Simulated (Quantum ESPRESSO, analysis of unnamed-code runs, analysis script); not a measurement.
**Where Al_Ti puts its levels in TiO2 (I4_1/amd) (Quantum ESPRESSO)**

At which Fermi levels does Al_Ti in TiO2 (I4_1/amd) change its charge? Model: a cell of 96 host atoms with 1 Ti taken out and 1 Al put in.

Program: Quantum ESPRESSO 7.5. Level of theory: Quantum ESPRESSO plane-wave DFT, PBEsol, GBRV 1.5 PBEsol potentials. Results are calculated unless marked as measured.

### Step 1. The structure

The cell holds 96 atoms: 31 Ti, 64 O and 1 Al. Cell: a = 10.671 Å, b = 10.671 Å, c = 9.553 Å, α = 90.0°, β = 90.0°, γ = 90.0°. It derives from TiO2 (space group I4_1/amd). Nearest the centre at fractional (0.500, 0.750, 0.500): Al74 at 0.00 Å, O36 at 1.93 Å, O81 at 1.93 Å, O90 at 1.93 Å, O43 at 1.93 Å, O86 at 1.98 Å, O94 at 1.98 Å, Ti77 at 3.04 Å.

The host's dielectric constants go in as inputs: (6.85, 6.85, 6.28) along x, y and z for the electrons alone, (61.44, 61.44, 29.33) along x, y and z with the ions, from a response run on this crystal (DFPT, PBEsol, ph.x of Quantum ESPRESSO) at that run's own cell.

The cell's shortest repeat is 9.6 Å.

### Step 2. Quantum ESPRESSO: the charge states

Each charge needs its own total energy at its own relaxed structure. These runs start from structures relaxed at a lower cutoff in the same cell. A uniform background keeps charged cells neutral.

Method: Quantum ESPRESSO plane-wave DFT, PBEsol, GBRV 1.5 PBEsol potentials. One state in full; the table below says how the others differ.

pw.in reads:

```
&CONTROL
  calculation = 'relax'
  prefix = 'pwscf'
  outdir = './tmp'
  pseudo_dir = './pseudo'
  tprnfor = .true.
  disk_io = 'low'
  nstep = 70
  forc_conv_thr = 0.00097
  etot_conv_thr = 0.0001
/
&SYSTEM
  ibrav = 0
  nat = 96
  ntyp = 3
  ecutwfc = 40
  ecutrho = 324
  nbnd = 384
  occupations = 'fixed'
  tot_charge = -1
  nosym = .true.
/
&ELECTRONS
  conv_thr = 1d-07
  electron_maxstep = 100
  mixing_beta = 0.5
/
&IONS
  ion_dynamics = 'bfgs'
/
ATOMIC_SPECIES
Ti    47.8670 ti_pbesol_v1.4.uspp.F.UPF
O     15.9990 o_pbesol_v1.2.uspp.F.UPF
Al    26.9815 al_pbesol_v1.uspp.F.UPF
CELL_PARAMETERS angstrom
   7.5453952856    7.5453952856    0.0000000000
  -7.5453952856    7.5453952856    0.0000000000
   0.0000000000    0.0000000000    9.5529287056
ATOMIC_POSITIONS crystal
Ti    -0.0000326505    0.0010801582    0.0000366940
Ti    -0.0001256647    0.2500079604    0.4999861585
[... 28 atom lines left out ...]
Ti     0.3774791005    0.6270052749    0.7476069942
Ti     0.3771552042    0.8730345624    0.2530014855
[... 3 atom lines left out ...]
O      0.3758159137    0.8740294077    0.4621897462
[... 6 atom lines left out ...]
O      0.3758893436    0.6258204998    0.5381769443
[... 7 atom lines left out ...]
Ti     0.7450275174   -0.0049653423    0.5004686196
[... 22 atom lines left out ...]
Al     0.4996799962    0.7496626546    0.5001373198
[... 2 atom lines left out ...]
Ti     0.6222704899    0.6272401588    0.2527634962
Ti     0.6225943790    0.8725807987    0.7473228085
[... 2 atom lines left out ...]
O      0.6238083316    0.6257543605    0.4620964400
[... 4 atom lines left out ...]
O      0.5003118988    0.7497002005    0.7003403813
[... 3 atom lines left out ...]
O      0.6237135630    0.8740891444    0.5378747178
[... 3 atom lines left out ...]
O      0.4995062446    0.7498538302    0.2998137905
[... 1 atom line left out ...]
O      0.7501887020    0.7499254484    0.7922329882
K_POINTS gamma
```

pp_potential.in reads:

```
&INPUTPP
  prefix = 'pwscf'
  outdir = './tmp'
  filplot = 'potential.dat'
  plot_num = 11
/
&PLOT
  nfile = 1
  filepp(1) = 'potential.dat'
  iflag = 3
  output_format = 6
  fileout = 'potential.cube'
/
```

Launch:

```bash
$ OMP_NUM_THREADS=1 mpirun -n 8 pw.x -in pw.in > pw.out
$ OMP_NUM_THREADS=1 mpirun -n 8 pp.x -in pp_potential.in > pp_potential.out
```

Log:

```text
[shortened: banners, details of potentials and solvers, and blank lines are left out]
     gamma-point specific algorithms are used
     one sub-group per band group will be used
     scalapack distributed-memory algorithm (size of sub-group:  2*  2 procs)
     bravais-lattice index     =            0
     lattice parameter (alat)  =      20.1649  a.u.
     unit-cell volume          =    7340.5251 (a.u.)^3
     number of atoms/cell      =           96
     number of atomic types    =            3
     number of electrons       =       760.00
     number of Kohn-Sham states=          384
     kinetic-energy cutoff     =      40.0000  Ry
     charge density cutoff     =     324.0000  Ry
     scf convergence threshold =      1.0E-07
     mixing beta               =       0.5000
     number of iterations used =            8  plain     mixing
     energy convergence thresh.=      1.0E-04
     force convergence thresh. =      9.7E-04
     Exchange-correlation= SLA  PW   PSX  PSC
                           (   1   4  10   8   0   0   0)
     nstep                     =           70
     crystal axes: (cart. coord. in units of alat)
               a(1) = (   0.707107   0.707107   0.000000 )
               a(2) = (  -0.707107   0.707107   0.000000 )
               a(3) = (   0.000000   0.000000   0.895240 )
     PseudoPot. # 1 for Ti read from file:
     ti_pbesol_v1.4.uspp.F.UPF
     Pseudo is Ultrasoft + core correction, Zval = 12.0
[...]
PseudoPot. # 2 for O  read from file:
     o_pbesol_v1.2.uspp.F.UPF
     Pseudo is Ultrasoft + core correction, Zval =  6.0
[...]
PseudoPot. # 3 for Al read from file:
     al_pbesol_v1.uspp.F.UPF
[...]
k = 0.0000 0.0000 0.0000 ( 15687 PWs)   bands (ev):
   -48.9628 -48.9586 -48.9525 -48.9520 -48.9514 -48.9502 -48.9464 -48.9407
[...]
highest occupied, lowest unoccupied level (ev):     7.1561    9.2662
!    total energy              =   -5774.67901220 Ry
     estimated scf accuracy    <       0.00000005 Ry
[...]
convergence has been achieved in  18 iterations
     Forces acting on atoms (cartesian axes, Ry/au):
     atom    1 type  1   force =    -0.00015192    0.00028990    0.00022349
[...]
Total force =     0.012445     Total SCF correction =     0.000688
[...]
number of scf cycles    =   1
     number of bfgs steps    =   0
     energy             new  =   -5774.6790122022 Ry
     new trust radius        =       0.0028764496 bohr
[...]
ATOMIC_POSITIONS (crystal)
Ti              -0.0000278122        0.0010956511        0.0000490739
[...]
Self-consistent Calculation
[...]
k = 0.0000 0.0000 0.0000 ( 15687 PWs)   bands (ev):
   -48.9595 -48.9553 -48.9486 -48.9486 -48.9472 -48.9470 -48.9432 -48.9380
[...]
highest occupied, lowest unoccupied level (ev):     7.1478    9.2687
!    total energy              =   -5774.67928142 Ry
[...]
convergence has been achieved in  10 iterations
     Forces acting on atoms (cartesian axes, Ry/au):
     atom    1 type  1   force =    -0.00007032    0.00003506   -0.00003335
[...]
Total force =     0.002924     Total SCF correction =     0.000098
[...]
bfgs converged in   4 scf cycles and   3 bfgs steps
[...]
End of BFGS Geometry Optimization
     Final energy             =   -5774.6792814176 Ry
[...]
ATOMIC_POSITIONS (crystal)
Ti              -0.0000255381        0.0011686186        0.0000648039
[...]
JOB DONE.
```

Run time: 5 min. Hardware: 8 MPI ranks of Arm Neoverse V2, shared host; peak memory 3 GiB.

The runs, on 8 MPI ranks of Arm Neoverse V2, shared host:

```
charge  moment held (μB)               k-points   occupations    outcome  force calls  largest force component (eV/Å)     time
    −1           no spin  the zone centre alone         fixed  converged            4                           0.014    5 min
    +1           no spin  the zone centre alone  0.01 eV wide  converged            3                           0.020  5.2 min
    +1                 2  the zone centre alone  0.01 eV wide  converged            4                           0.016   11 min
     0                 1  the zone centre alone  0.01 eV wide    timeout            5                               -   16 min
```

### Step 3. Corrections and levels

A charged cell interacts with its periodic copies and the background. The energy of a point charge, screened by the host's static dielectric constant, removes the leading part. The potential at far atoms (Gaussian weight of 0.7 Å), less the host's and less the model's, gives a shift, which enters times the charge.

The host is the defect-free supercell at the same k-points; band edges come from the unit cell, dense mesh. Chemical potentials: Al (fcc), O (O2 molecule) and Ti (hcp), in the same program.

Quantum ESPRESSO, by state, in eV:

```
charge  moment (μB)  energy over the host, electrons at the valence top  point-charge term  shift at far sites  its spread  correction
    −1            0                                             1533.25              0.040              -0.079       0.049       0.119
    +1            0                                             1533.49              0.040              -0.125       0.059      -0.084
    +1            2                                             1533.44              0.040              -0.125       0.051      -0.085
```

Potentials at atomic sites for charge −1, some of the atoms:

```
atom  distance from the model charge, at the starting site (Å)  potential less the host's (eV)  point-charge model (eV)
 O90                                                     1.906                           0.251                    0.096
Ti77                                                     3.001                          -0.047                    0.010
Ti27                                                     3.702                          -0.059                    0.019
 O85                                                     3.863                          -0.102                   -0.005
 O23                                                     4.235                          -0.097                   -0.001
 O19                                                     4.244                          -0.126                    0.011
 O87                                                     4.262                          -0.117                   -0.001
Ti80                                                     4.845                          -0.135                   -0.008
 Ti8                                                     4.847                          -0.135                   -0.008
Ti28                                                     5.468                          -0.116                   -0.019
 O46                                                     5.690                          -0.123                   -0.005
 O41                                                     6.072                          -0.086                   -0.021
Ti56                                                     6.120                          -0.103                   -0.015
 O37                                                     6.579                          -0.106                   -0.016
 O59                                                     7.148                          -0.066                   -0.024
 Ti4                                                     7.645                          -0.115                   -0.024
```

Levels between the charges obtained, the lowest state of each, in eV from the valence top:

```
  level  corrected  uncorrected
(+1/−1)      0.011       -0.091
```

Limit set by the element alone; other compounds of these elements are not counted. Chemical potentials from the elements' reference states: O 0.00 eV, Ti -9.47 eV, Al 0.00 eV. Formation energies (O-rich), with the Fermi level at the valence top and at the conduction bottom (gap 2.11 eV):

```
charge  at valence top (eV)  at conduction bottom (eV)  correction included (eV)
    +1                -6.49                      -4.39                     -0.08
    −1                -6.47                      -8.58                      0.12
```

```tsv
Fermi level (eV)	lowest formation energy (eV)
0.00	-6.49
0.19	-6.66
0.38	-6.85
0.57	-7.04
0.77	-7.23
0.96	-7.43
1.15	-7.62
1.34	-7.81
1.53	-8.00
1.72	-8.19
1.91	-8.38
2.11	-8.58
```

Limit set by the element alone; other compounds of these elements are not counted. Chemical potentials from the elements' reference states: Ti 0.00 eV, O -4.73 eV, Al 0.00 eV. Formation energy by charge state (Ti-rich; gap 2.11 eV):

```
charge  at valence top (eV)  at conduction bottom (eV)  correction included (eV)
    +1                 2.98                       5.08                     -0.08
    −1                 3.00                       0.89                      0.12
```

```tsv
Fermi level (eV)	lowest formation energy (eV)
0.00	2.98
0.19	2.81
0.38	2.62
0.57	2.43
0.77	2.24
0.96	2.04
1.15	1.85
1.34	1.66
1.53	1.47
1.72	1.28
1.91	1.09
2.11	0.89
```

### Step 4. What came out

* gap of the host: 2.11 eV
* formation energy at charge minus 1, Fermi level at the valence top, the exchanged atoms from their elements: 3.00 eV

**Reading.** With Quantum ESPRESSO, Al_Ti has (+1/−1) at 0.01 eV from the valence top, in doubt (see the remarks), in a gap of 2.11 eV (charges −1 to +1 were run). The largest correction, 0.119 eV at charge −1, is 0.040 eV from the point charge and 0.079 eV from the shift. (+1/−1) stands at 0.01 eV corrected and at -0.09 eV uncorrected; the second value is within 0.25 eV of a band edge or past it. The correction assumes a bound carrier. (+1/−1) lies within 0.15 eV of a band edge, inside the error of the method. At charge +1 the lowest empty level stands within 0.1 eV of the host's valence top or under it, so that hole isn't clearly bound. (+1/−1) spans a charge that has no result, so that charge could cut in, and the level and the lowest energies near it are unproven. Runs at charge 0 gave no result, so steps to that charge are missing. Under O-rich conditions the lowest formation energy of the charges run is negative for Fermi levels from 0.00 to 2.11 eV. The foreign element is taken from its own standard phase; compounds that it forms with the host's elements would lower its chemical potential, for oxides and fluorides by several eV, and raise these energies as much. Where the chemical potentials rest on the O2 molecule, as in the limit rich in that element, it is taken at 0 K, with no correction of the binding and no zero-point energy. What this leaves open: sampling at the zone centre alone can move energies of charged and open-shell states by tenths of an eV or more in cells of this size; PBEsol makes the gap too small and tends to spread out bound carriers.

[Logs are printed without paths, hosts, clocks, repeated set-up lines and the standing remarks that a program may print on its own settings, such as how far it seeks lower states.]

[Hosts, paths, dates, database ids (printed as entryN), source tags and the programs' standing remarks are cut or masked in the printed files.]

[Where a table of states has a column of steps, it counts the stored structures, which are thinned; the runs took as many ionic steps or more.]

[For some hosts the program warned that the k-mesh of the response run may be too coarse for force constants and the static dielectric constant; such warnings are not shown here.]
